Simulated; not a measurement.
# The self-interstitial Li_i (7-fold void) in Li3VO4 (Pmn2_1) at charge +1, part 2 of 2

Wanted: the geometry of Li_i (7-fold void) at charge +1 in Li3VO4 (Pmn2_1), and the states that it brings. We take a cell of 64 host atoms with 1 Li put in.

Plane-wave PAW DFT, PBEsol; relaxation and single points of a defect supercell at fixed charge in a uniform background.

So far: Set-up; Geometry, PBEsol.

### 3. Levels and charges at this geometry

Level of this step: plane-wave PAW DFT, PBEsol; single point of a charged defect supercell on the structure relaxed with PBEsol.

The relaxed structure is kept and the sampling changed to a 2×2×2 shifted mesh. This run also reports how far each state near the gap is spread.

The sampling is now a 2×2×2 shifted mesh.

qp1.point/input.yaml reads:

```yaml
crystal:
  checkpoint: "../qp1.relax.run"
  host: checkpoint
total_charge: 1
basis:
  ecutwfc: 420
  xc_grid: 2
hamiltonian:
  xc: pbesol
kpoints:
  mp_grid: { grid: [2, 2, 2], shift: [0.5, 0.5, 0.5] }
scf:
  occupations: { method: fermi_dirac, width: 0.01 }
  max_iter: 80
output:
  forces: true
  eigenvalues: true
  charged_corrections:
    epsilon: [3.25, 3.13, 3.33]
    static_epsilon: [6.65, 6.29, 7.7]
    defect_position: [0.655866, 0.388351, 0.267515]
  eigenstates: { localisation: true }
  populations: true
  band_densities: [{ bands: [v1, v1] }, { bands: [c1, c1] }]
  write_density: true
  write_potential: true
  volumetric_format: npy
checkpoint:
  read: "../qp1.relax.run"
  write: "../qp1.point.run"
  compress: false
  write_wavefunctions: false
  write_every: 100000
```

Launch:

```
> dft run input.yaml --threads 4 --pin off --max-ram 7536MiB --backend cpu --events-out ev --progress --plain --runs-dir out
```

Numbers of over 12 decimals in the logs are rounded to 6 here.

What it wrote:

```text
[...]
crystal.checkpoint: the structure is that of <dir>, a `relax` run, at its step 6: its result, under pbesol at a charge of 1 e; 65 atoms read, 0 with a starting moment; crystal.structure_sha256 for this input is
[...]
Crystal: 65 atoms, lattice volume = 670.475 Å³
Basis set: ecut = 420 eV, 13091 PW (Γ), exchange–correlation on 144×144×144 points (8 copies of the dense FFT grid, shifted against one another)
Bands: 250, of which v1, the nominal top of the filled ones, is band 185 counted from 1 (184 counted from 0)
Symmetry: 1 space group operations
[...]
k-points: 4 of 8 (time reversal used)
[...]
Stability of the state it starts from, as read at its close in the unpolarized treatment: not read negative (Ritz values of 1 − χ₀K, real part plus size of imaginary part, from 1.1 to 1.3, by its mixing steps under no symmetry)
[...]
iter 1 solved again at ethr=1.89e-7 eV; its pass at ethr=3.10e-3 eV (dr2=6.99e-4 eV) is discarded
[...]
SCF iter   6: F=-46183.077421 eV  HF=-46183.077421 eV  |F-HF|=6.10e-9  |Δ(HF+E_count)|=   1.27e-7  Δρ=3.50e-6  dr2=8.76e-8  ethr=2.70e-11  ⟨swp⟩=6.5  Hψ=4477  notcnv=0
SCF 1 converged in 6 iterations: F = -46183.077421 eV  dr2 = 8.76e-8
[...]
SCF converged after 6 iterations
Free energy (F): -46183.077421 eV
[...]
Internal energy: -46183.077421 eV  (E = F + TS)
E sigma→0 (E₀):  -46183.077421 eV
Fermi energy:    5.157621 eV
[...]
--- Forces (eV/Å), atoms counted from 1 ---
  atom   1  Li     0.00210181     0.00191970     0.00130818
  atom   2  Li     0.00318479     0.00097112    -0.00053407
  [... 1 atom left out ...]
  atom   4  Li     0.00529848     0.00105539    -0.00013968
  atom   5  Li    -0.00111049    -0.00175373     0.00200614
  [... 9 atoms left out ...]
  atom  15  Li    -0.00575215     0.00107501     0.00004334
  [... 7 atoms left out ...]
  atom  23  Li    -0.00013117     0.00184123     0.00292884
  [... 4 atoms left out ...]
  atom  28  V      0.00008863     0.00179273    -0.03311931
  [... 8 atoms left out ...]
  atom  37  O     -0.00017264    -0.00047254     0.02626829
  [... 9 atoms left out ...]
  atom  47  O     -0.00238468    -0.00046794     0.00249738
  [... 3 atoms left out ...]
  atom  51  O      0.00248340    -0.00063831     0.00233564
  [... 8 atoms left out ...]
  atom  60  O      0.00027050     0.00483887     0.00444119
  [... 4 atoms left out ...]
  atom  65  Li     0.00022130    -0.00161032    -0.00026240
  max |Σ_I F_I| component: 6.41e-5 eV/Å
[...]
F Makov-Payne    = n/a  (the rows are of the electrons' constant alone; dft place-levels tells what screens the charge)
[...]
--- Band table (eV) ---
[...]
[... further k-points left out ...]
--- Löwdin populations: 65 sites ---
  site symbol       q [e]
     0     Li      2.2589
     1     Li      2.2573
  [... 1 atom left out ...]
     3     Li      2.2533
     4     Li      2.2581
  [... 9 atoms left out ...]
    14     Li      2.2533
  [... 7 atoms left out ...]
    22     Li      2.2590
  [... 4 atoms left out ...]
    27      V     11.6865
  [... 8 atoms left out ...]
    36      O      6.8273
  [... 9 atoms left out ...]
    46      O      6.8687
  [... 3 atoms left out ...]
    50      O      6.8687
  [... 8 atoms left out ...]
    59      O      6.8606
  [... 4 atoms left out ...]
    64     Li      2.2661
  spilling = 0.006082 (of n_electrons = 370.000000)
--- Band densities, each state counted as filled ---
  window                                       electrons  max residual (eV)  cut levels
  bands: [v1, v1]                               2.000000             1.1e-9           0
  bands: [c1, c1]                               2.000000             1.3e-4           0
```

Wall time 46 s (4 threads of Arm Neoverse V1, shared host); peak memory 3.3 GiB; 3 min of CPU time.

The column dr2 measures how far the density is from self-consistency, as an energy; F and HF (Harris–Foulkes) agree once it is small.

Under PBEsol at a 2×2×2 shifted mesh the largest force component on this structure is 0.04 eV/Å.

States next to the filling edge at the first k-point, on the run's own zero (eigenstates.tsv). The participation number counts the atoms that a state is spread over, of 65; bands count from 0.

```
spin  band  energy (eV)  occupation  participation  largest share on  share
both   179        3.052        2.00           29.4               O47   0.06
both   180        3.058        2.00           24.5               O57   0.08
both   181        3.072        2.00           25.9               O57   0.10
both   182        3.084        2.00           28.0               O60   0.08
both   183        3.092        2.00           15.2               O35   0.15
both   184        3.102        2.00           18.8               O33   0.11
both   185        7.169        0.00            3.0               V28   0.56
both   186        7.180        0.00            4.0               V28   0.48
both   187        7.240        0.00            8.9               V26   0.24
both   188        7.287        0.00            6.3               V26   0.36
both   189        7.303        0.00            7.2               V31   0.24
```

Under PBEsol at the first k-point of a 2×2×2 shifted mesh, the highest filled state is spread over 19 of 65 atoms, and the lowest empty one, 4.07 eV above it, is spread over 3 of 65 atoms.

Löwdin populations of the atoms near the centre, and their excess over far atoms of the same element, which can also hold differences between inequivalent host sites (the log counts sites from 0):

```
atom  distance from the centre (Å)  electrons  excess
Li65                          0.22      2.266   0.008
 O37                          1.91      6.827   0.027
 O47                          1.97      6.869   0.069
 O51                          1.97      6.869   0.069
 O60                          2.28      6.861   0.060
 Li4                          2.33      2.253  -0.004
Li15                          2.33      2.253  -0.004
 V28                          2.34     11.686   0.012
```

Smooth density of the highest filled band in the bc plane at fractional x = 0.656, through the centre, with atoms of Li and V and O within 0.45 Å of it.

Ten steps, logarithmic in the rise over the least value, from '_' (0.00 × 1e-2 Å⁻³) to '@' (6.78 × 1e-2 Å⁻³), each cell a mean:
```
**--..__________..--++++==..________________..--++%%@@
--..____________..::--::..____________________..::--++
..______....________..______________________________..
____..::----::..______________________________________
__..==**##**==::________________..::::::______________
__::++%%@@##==::..____________..::++**==..____________
__::--##%%**--..______________..--##%%**::____________
__....::==--..____________....__..**%%**--____________
__________________________....__..==++==::______....__
__________________________________::::..____..::--::..
..__________________::::......______________--++##**::
..________________::==******--..__________..==##@@%%==
..______________..::++%%@@%%==..__________..==**%%**--
__________________..--++##**--..__________..--====--::
______________________..--::..______________..::::..__
________....____________________..::::..______________
______..----::________________::==++++--..____________
____..--****==..____________..--**%%##==::____________
____..--##@@**--..____________::++**++--..____________
....__::##@@**--..______________..--::..____________..
....__::==++--..____________________________________..
________......____..::--..________________________..__
::..____________..--++**==..__________________..----::
++--..__________::==##%%++::________________..--++####
```
Columns run along b (9.6 Å), rows up along c (9.6 Å). Atoms in or near the plane, at fractional coordinates: Li at (0.23, 0.44), Li at (0.76, 0.91), V at (0.01, 0.17), V at (0.50, 0.66), O at (0.16, 0.77), O at (0.94, 0.55), O at (0.44, 0.47), O at (0.95, 0.98), O at (0.18, 0.21), O at (0.66, 0.70), Li at (0.39, 0.29).

Smooth density of the lowest empty band in the bc plane at fractional x = 0.656, through the centre, with atoms of Li and V and O within 0.45 Å of it.

Values in units of 1e-1 Å⁻³, 13 rows by 16 columns, each cell a mean:
```
0.0 0.0 0.0 0.0 0.0 0.2 0.3 0.0 0.0 0.0 0.0 0.0 0.0 0.0 0.0 0.0
0.0 0.0 0.0 0.0 0.0 0.0 0.0 0.0 0.0 0.0 0.0 0.0 0.0 0.0 0.0 0.0
0.0 0.0 0.0 0.0 0.0 0.0 0.0 0.0 0.0 0.0 0.0 0.0 0.0 0.0 0.0 0.0
0.0 0.0 0.0 0.0 0.0 0.0 0.0 0.1 0.3 0.0 0.0 0.0 0.0 0.0 0.0 0.0
0.0 0.0 0.0 0.0 0.0 0.0 0.0 0.6 0.7 0.0 0.0 0.0 0.0 0.0 0.0 0.0
0.0 0.0 0.0 0.0 0.0 0.0 0.0 0.0 0.0 0.0 0.0 0.0 0.0 0.0 0.0 0.0
0.0 0.0 0.0 0.0 0.0 0.0 0.0 0.0 0.0 0.0 0.0 0.0 0.0 0.0 0.0 0.0
0.0 0.0 0.0 0.0 0.0 0.0 0.0 0.0 0.0 0.0 0.0 0.0 0.0 0.0 0.0 0.0
0.0 0.0 0.0 0.0 0.0 0.0 0.0 0.0 0.0 0.0 0.1 0.1 0.0 0.0 0.0 0.0
0.0 0.0 0.0 0.0 0.0 0.0 0.0 0.0 0.0 0.1 0.6 0.2 0.0 0.0 0.0 0.0
0.8 0.0 0.0 0.0 0.0 0.0 0.0 0.0 0.7 0.4 0.1 0.0 0.0 0.0 0.0 0.4
0.2 0.0 0.0 0.0 0.0 0.0 0.0 0.1 6.8 2.9 0.1 0.0 0.0 0.0 0.0 0.3
0.0 0.0 0.0 0.0 0.0 0.2 0.5 0.1 0.1 0.0 0.0 0.0 0.0 0.0 0.0 0.0
```
Columns run along b (9.6 Å), rows up along c (9.6 Å). Atoms in or near the plane, at fractional coordinates: Li at (0.23, 0.44), Li at (0.76, 0.91), V at (0.01, 0.17), V at (0.50, 0.66), O at (0.16, 0.77), O at (0.94, 0.55), O at (0.44, 0.47), O at (0.95, 0.98), O at (0.18, 0.21), O at (0.66, 0.70), Li at (0.39, 0.29).

Electrostatic potential energy in the bc plane at fractional x = 0.656, through the centre, with atoms of Li and V and O within 0.45 Å of it. With pseudopotentials it is smooth inside the atoms' cores, unlike the true potential.

Ten even steps from '_' (-32 eV) to '@' (10 eV), each cell a mean:
```
--@@@@@@@@@@@@@@@@@@##**%%@@@@@@@@@@@@##****%%%%--____
%%@@@@@@@@@@@@%%%%%%@@@@@@@@@@@@@@@@##==..--##@@##--==
@@@@@@@@@@@@%%**++##@@@@@@@@@@@@@@@@##--..--##@@@@@@@@
@@@@@@@@@@@@##++==##@@@@@@@@@@@@@@@@%%**++##@@@@@@@@@@
@@@@@@****%%%%####%%@@@@@@@@@@@@@@@@@@@@@@@@@@@@@@@@@@
@@@@++__..**@@@@@@@@@@@@%%****%%%%**--++@@@@@@@@@@@@@@
%%##==..::%%@@@@@@@@@@**--....==++____..##@@@@@@@@@@%%
--::--++%%@@@@@@@@@@%%--..::....--____::%%@@@@@@@@%%**
..__::**%%@@@@@@@@@@##::..::..::**++++%%@@@@@@@@@@%%==
....--##@@@@@@@@@@@@%%==....::++%%@@@@@@@@@@@@@@%%**--
====**%%@@@@@@@@@@@@@@**==++##%%@@@@@@@@@@@@@@##::..==
%%%%%%@@@@%%##%%@@@@##..__::%%@@@@@@@@@@@@@@@@++__..**
@@@@@@@@%%==--==%%@@==____..%%@@@@@@@@@@@@@@@@##++##@@
@@@@@@@@**::__--##@@**....++@@@@@@@@@@@@%%%%%%@@@@@@@@
@@@@@@@@##==--**%%%%%%##%%@@@@@@@@@@@@@@##++++%%@@@@@@
@@@@@@@@@@%%%%%%%%##****%%@@@@@@@@@@@@%%**==++%%@@@@@@
%%%%@@@@@@%%%%@@##--..--##@@@@@@%%##%%%%%%##%%@@@@@@@@
++**####--..==%%##--..--##%%@@%%==..==%%@@@@@@@@@@%%**
....==--____..##%%**++##%%%%%%##::..++@@@@@@@@@@%%++..
::..::--____==@@@@%%%%%%%%**==--==**%%@@@@@@@@@@**::..
::..==######@@@@@@@@@@%%##--..__::**@@@@@@@@@@@@**....
..==##@@@@@@@@@@@@@@@@%%**::____::##@@@@@@@@@@@@##==..
++%%@@@@@@@@@@@@@@@@**::----::--**%%@@@@@@@@@@@@%%++::
::@@@@@@@@@@@@@@@@%%--__--######%%@@@@@@@@@@@@@@==____
```
Columns run along b (9.6 Å; values clipped at the 3rd and 97th percentile), rows up along c (9.6 Å). Atoms in or near the plane, at fractional coordinates: Li at (0.23, 0.44), Li at (0.76, 0.91), V at (0.01, 0.17), V at (0.50, 0.66), O at (0.16, 0.77), O at (0.94, 0.55), O at (0.44, 0.47), O at (0.95, 0.98), O at (0.18, 0.21), O at (0.66, 0.70), Li at (0.39, 0.29).

From the caveats of place-levels on the PBEsol run of this state at a 2×2×2 shifted mesh, each cut to its opening words:

- charge +1: it parts from the run at its places by a charge that spreads by about 3.2 Å along one vector (1.4 Å or more is wide), by its potential at epsilon [3.25, 3.13, [...]
- charge +1: its alignment with the host at atomic sites is doubtful: the mean over the far sites moves by +0.0759 eV from their farther parts to their nearer, more than [...]
- charge +1: its displacements don't fall off away from the defect: farther atoms stand 0.057 Å off the host's places

### 4. Results

```json
{
  "charge": "+1",
  "total moment": "none, the run has no spin polarisation",
  "energy gained in the first finished relaxation of this state as set up": "2.33 eV, from the start as set up",
  "largest displacement from the places given at the start": "0.32 Å",
  "neighbours of Li65": "O 1.89, O 1.89, O 2.13, O 2.13, Li 2.22, Li 2.27, Li 2.27 Å",
  "highest filled state at the first k-point": "spread over 19 of 65 atoms",
  "lowest empty state at the first k-point": "4.07 eV above it, spread over 3 of 65 atoms"
}
```

In words: At charge +1 the cell relaxes by 2.33 eV from its start (a figure that depends in part on that start) in its first finished relaxation; after the last one (PBEsol) atoms stand up to 0.32 Å from the places given at the start; at the first k-point the highest filled state is spread over 19 of 65 atoms and the lowest empty one lies 4.07 eV above it. place-levels (PBEsol) holds charge +1 at 0 μB, and puts (+1/0) at 3.77 eV above the valence top, with a gap of 4.05 eV. The energy fell by 2.331 eV from the randomly displaced start; against the sites as typed, Li23 ends farthest off, by 0.32 Å. Against a neutral run at the same places, place-levels reads the difference in charge as wide (3.22 Å where it is widest against the cell, wide from 1.42 Å); the carrier so read can be that of either run. What this leaves open: PBEsol makes the gap too small and tends to spread out bound carriers.

[Logs are printed without paths, hosts, clocks, repeated set-up lines and the standing remarks that a program may print on its own settings, such as how far it seeks lower states.]

[Hosts, paths, dates, database ids (printed as entryN), source tags and the programs' standing remarks are cut or masked in the printed files.]

[A defect's name tells the site on which it was built; relaxed atoms can leave that site.]

[For some hosts the program warned that the k-mesh of the response run may be too coarse for force constants and the static dielectric constant; such warnings are not shown here.]
